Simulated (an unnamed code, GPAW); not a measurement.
# Energy-loss spectra of SnSe2 (model structure) at finite momentum

What would EELS show for SnSe2 (model structure) at finite q? The cell was made here by substitution or stacking, whether or not such a phase is known. The cell is first relaxed with the unnamed code.

Main program and level: GPAW 26.7.0; DFT, revPBE, plane-wave PAW (GPAW data sets), scalar-relativistic, RPA, finite momentum transfer.

This is a report of a sequence of runs, with most program output left out.

## (1) The starting structure

The cell holds 3 atoms: 1 Sn and 2 Se. Its edges and angles: a = 3.369 Å, b = 3.369 Å, c = 29.639 Å, α = 90.0°, β = 90.0°, γ = 120.0°. All Ti replaced by Sn in a single layer of TiSe2. Vacuum lies along c. The height across the vacuum is the one that the program set for its solve, not the one typed.

Structure file:

```cif
data_structure
_symmetry_space_group_name_H-M 'P 1'
_symmetry_Int_Tables_number 1
_cell_length_a 3.3689
_cell_length_b 3.3689
_cell_length_c 29.6393
_cell_angle_alpha 90.000
_cell_angle_beta 90.000
_cell_angle_gamma 120.000
_cell_volume 291.33
loop_
_atom_site_label
_atom_site_type_symbol
_atom_site_fract_x
_atom_site_fract_y
_atom_site_fract_z
_atom_site_occupancy
Sn1 Sn 0.33333 0.66667 0.32161 1
Se2 Se 0.00000 0.00000 0.37086 1
Se3 Se 0.66667 0.33333 0.27235 1
```

## (2) Relaxation

Spectra hang on bond lengths, so the cell is first brought to its minimum.

This step: DFT, revPBE, plane-wave PAW, default files, scalar-relativistic, relaxation (unnamed code).

Input file input.yaml:

```yaml
crystal:
  lattice:
    - [3.3689240015, 0.0, 0.0]
    - [-1.6844620007, 2.9175737687, 0.0]
    - [0.0, 0.0, 19.0644416]
  atoms:
    - { symbol: Sn, position: [0.3333333333, 0.6666666667, 0.5] }
    - { symbol: Se, position: [0.0, 0.0, 0.5765731] }
    - { symbol: Se, position: [0.6666666667, 0.3333333333, 0.4234269] }
  periodic: [true, true, false]
kpoints:
  mp_grid: { grid: [8, 8, 1] }
scf:
  occupations: { method: fermi_dirac, width: 0.05 }
hamiltonian:
  xc: revpbe
output:
  forces: true
  stress: true
  write_density: true
  write_potential: true
  elf: true
  volumetric_format: npy
relax:
  f_tol: 0.02
  max_steps: 50
  cell: {}
```

Launch:

```bash
$ dft run input.yaml --threads 1 --pin off --max-ram 4096MiB --backend cpu --events-out ev --progress --plain --runs-dir out
```

Run time: 45 s. Hardware: 1 thread of Intel Xeon 6975P-C (Granite Rapids), shared host; peak memory 0.64 GiB.

With the open boundary the program solves in a cell lengthened to 29.6 Å along the normal; volumes below are of that cell.

Relaxation path:

| step | energy less that of the first step (eV) | largest force component (eV/Å) | volume (Å³) |
| --- | --- | --- | --- |
| 1 | 0.0000 | 5.4094 | 291.33 |
| 2 | -1.8012 | 1.2729 | 302.80 |
| 3 | -2.6102 | 0.6539 | 332.98 |
| 4 | -2.9831 | 0.1713 | 364.03 |
| 5 | -3.0500 | 0.0286 | 382.79 |
| 6 | -3.0526 | 0.0015 | 387.55 |
| 7* | -3.0687 | 0.0027 | 387.55 |
| 8 | -3.0696 | 0.0061 | 390.18 |
| 9 | -3.0696 | 0.0000 | 390.76 |
| 10* | -3.0697 | 0.0000 | 390.76 |

Relaxation steps marked * repeat the geometry before them on a plane-wave basis chosen anew for their cell, so energy and pressure can jump there.

The run keeps the 12 symmetry operations that it works with, so distortions that break them were not tested.

| cell as run | before | after | change |
| --- | --- | --- | --- |
| a (Å) | 3.369 | 3.902 | +15.8 % |
| b (Å) | 3.369 | 3.902 | +15.8 % |

The atoms that moved most (Å, along periodic axes as changes of fractional coordinates times the final cell, across vacuum about the mean position):

| atom | dx | dy | dz | length |
| --- | --- | --- | --- | --- |
| Se2 | 0.000 | 0.000 | 0.136 | 0.136 |
| Se3 | 0.000 | 0.000 | -0.136 | 0.136 |

Final coordinates:

```xyz
3
Lattice="3.9017 0.0000 0.0000 -1.9509 3.3790 0.0000 0.0000 0.0000 29.6393" Properties=species:S:1:pos:R:3
Sn    0.0000    2.2527    9.5322
Se    0.0000    0.0000   11.1284
Se    1.9509    1.1263    7.9360
```

The relaxation ends with a largest force component of 3.5e-5 eV/Å.

## (3) Ground state

The self-consistent density comes first; it also tells whether there is a gap, which decides the occupations and the need for a Drude term.

This step: DFT, revPBE, plane-wave PAW (GPAW data sets), scalar-relativistic, ground state (GPAW 26.7.0).

The cell differs from the one that the last finished run ended in (c 29.639 → 19.064 Å).

Input file gs.py:

```python
from ase import Atoms
from ase.dft.bandgap import bandgap
from gpaw import GPAW, PW, FermiDirac

atoms = Atoms(['Sn', 'Se', 'Se'],
              cell=[[3.901715301215, 0.000000000000, 0.000000000000],
                    [-1.950857650608, 3.378984569187, 0.000000000000],
                    [0.000000000000, 0.000000000000, 19.064441600000]],
              scaled_positions=[[0.333333333333, 0.666666666667, 0.500000000000],
                                [0.000000000000, 0.000000000000, 0.583726985900],
                                [0.666666666667, 0.333333333333, 0.416273014100]],
              pbc=[True, True, False])
atoms.calc = GPAW(mode=PW(400), xc='revPBE', kpts={'size': (7, 7, 1), 'gamma': True},
                  occupations=FermiDirac(0.05), maxiter=150, txt='gs.txt')
print('energy (eV)', atoms.get_potential_energy())
print('Fermi level (eV)', atoms.calc.get_fermi_level())
print('valence electrons', atoms.calc.get_number_of_electrons())
print('gap (eV)', bandgap(atoms.calc, output=None)[0])
print('direct gap (eV)', bandgap(atoms.calc, direct=True, output=None)[0])
atoms.calc.write('gs.gpw')
```

Launch:

```bash
$ OMP_NUM_THREADS=1 python gs.py
```

Read-outs, printed or worked out from the files:

- energy: -11.14 eV
- Fermi energy: -2.150 eV
- gap on the k-mesh: 0.9388 eV
- direct gap on the mesh: 1.207 eV
- electrons: 26

There is a gap, 0.94 eV on this mesh (points off the mesh can give less).

## (4) Bands for the response

The response needs many more empty bands than the density does.

This step: DFT, revPBE, plane-wave PAW (GPAW data sets), scalar-relativistic, bands at fixed density (GPAW 26.7.0).

Input file nscf.py:

```python
from ase.dft.bandgap import bandgap
from gpaw import GPAW, FermiDirac

calc = GPAW('gs.gpw').fixed_density(kpts={'size': (18, 18, 1), 'gamma': True}, nbands=59, convergence={'bands': 53},
                                    occupations=FermiDirac(0.001), txt='nscf.txt')
print('gap (eV)', bandgap(calc, output=None)[0])
print('direct gap (eV)', bandgap(calc, direct=True, output=None)[0])
print('top band over the Fermi level (eV)', min(calc.get_eigenvalues(kpt=k)[52] for k in range(len(calc.get_ibz_k_points()))) - calc.get_fermi_level())
calc.write('full.gpw', mode='all')
```

Launch:

```bash
$ OMP_NUM_THREADS=1 python nscf.py
```

Read-outs, printed or worked out from the files:

```
gap on the k-mesh      : 0.8520 eV
direct gap on the mesh : 1.138 eV
```

## (5) Loss at finite momentum

The inverse dielectric function at finite momentum is what electrons and inelastic X-rays measure.

This step: DFT, revPBE, plane-wave PAW (GPAW data sets), scalar-relativistic, RPA, finite momentum transfer (GPAW 26.7.0).

Input file eels.py:

```python
import numpy as np
from gpaw.response.df import DielectricFunction

df = DielectricFunction('full.gpw', frequencies={'type': 'nonlinear', 'domega0': 0.03, 'omega2': 8},
                        ecut=30,
                        eta=0.1,
                        nbands=53,
                        truncation='2D',
                        txt='df.txt')
for i, q_c in enumerate([[0.0000000000, 0.0555555556, 0.0000000000], [0.0000000000, 0.1111111111, 0.0000000000], [0.0000000000, 0.2222222222, 0.0000000000], [0.0000000000, 0.3333333333, 0.0000000000], [0.0000000000, 0.5000000000, 0.0000000000]]):
    df.get_eels_spectrum(xc='RPA', q_c=np.array(q_c), filename=f'eels_{i}.csv')
```

Launch:

```bash
$ OMP_NUM_THREADS=1 python eels.py
```

Numbers from this step:

| Item | Value |
| --- | --- |
| centre of weight of the strongest loss peak in the window | 7.250 eV |

The loss function −Im 1/ε(q,E) has structure finer than the step of the table below, so its rows give means over 1 eV, whole bins alone (the curve runs from 0 to 18.0 eV). Peaks (eV: height): q = 0.10 Å⁻¹ 7.3: 2.28, 9.5: 1.56; q = 0.21 Å⁻¹ 7.4: 1.03, 10.3: 0.963, 12.1: 0.910; q = 0.41 Å⁻¹ 7.9: 0.507, 15.9: 0.651; q = 0.62 Å⁻¹ 8.2: 0.341, 16.4: 0.504; q = 0.93 Å⁻¹ 3.1: 0.0623, 9.3: 0.192.

The momentum lies along (0.00, 1.00, 0.00); shown as far as the bands summed reach, 18 eV; for a sheet the height is as the program scales it; sum at mesh points, not converged in k. Loss function −Im 1/ε(q,E) against energy loss; means over each step:

| energy loss (eV) | q = 0.10 Å⁻¹ | q = 0.21 Å⁻¹ | q = 0.41 Å⁻¹ | q = 0.62 Å⁻¹ | q = 0.93 Å⁻¹ |
| --- | --- | --- | --- | --- | --- |
| 1 | 0.0121 | 0.00476 | 0.00215 | 0.00179 | 0.00179 |
| 2 | 0.0826 | 0.0344 | 0.0177 | 0.0158 | 0.0122 |
| 3 | 0.167 | 0.0722 | 0.0444 | 0.0377 | 0.0327 |
| 4 | 0.302 | 0.116 | 0.0497 | 0.0319 | 0.0199 |
| 5 | 0.540 | 0.194 | 0.0662 | 0.0547 | 0.0355 |
| 6 | 0.650 | 0.259 | 0.119 | 0.0728 | 0.0797 |
| 7 | 1.65 | 0.625 | 0.261 | 0.180 | 0.120 |
| 8 | 1.02 | 0.732 | 0.460 | 0.299 | 0.140 |
| 9 | 1.25 | 0.660 | 0.320 | 0.227 | 0.144 |
| 10 | 1.33 | 0.889 | 0.351 | 0.188 | 0.149 |
| 11 | 0.919 | 0.824 | 0.399 | 0.249 | 0.154 |
| 12 | 0.810 | 0.865 | 0.465 | 0.282 | 0.187 |
| 13 | 0.568 | 0.788 | 0.545 | 0.322 | 0.169 |
| 14 | 0.503 | 0.666 | 0.558 | 0.357 | 0.196 |
| 15 | 0.438 | 0.611 | 0.615 | 0.403 | 0.211 |
| 16 | 0.301 | 0.477 | 0.621 | 0.481 | 0.231 |
| 17 | 0.203 | 0.307 | 0.481 | 0.466 | 0.280 |

## (6) What came out

* centre of weight of the strongest loss peak in the window (loss at finite momentum, q = 0.10 per Å): 7.25 eV

What this shows: At q = 0.10 Å⁻¹ the loss function has distinct maxima near 7.3 eV, 9.5 eV and 10.9 eV. Heights and fine structure depend on the k-mesh and the broadening typed. The window ends at 18 eV, and stronger loss can lie above it. Excitons are missing, and the revPBE gap sets the onset of loss too low as a rule.

[Machine, clock and banner lines and Python warnings are left out of the logs.]

[Logs are printed without paths, hosts, clocks, repeated set-up lines and the standing remarks that a program may print on its own settings, such as how far it seeks lower states.]

[Hosts, paths, dates, database ids (printed as entryN), source tags and the programs' standing remarks are cut or masked in the printed files.]
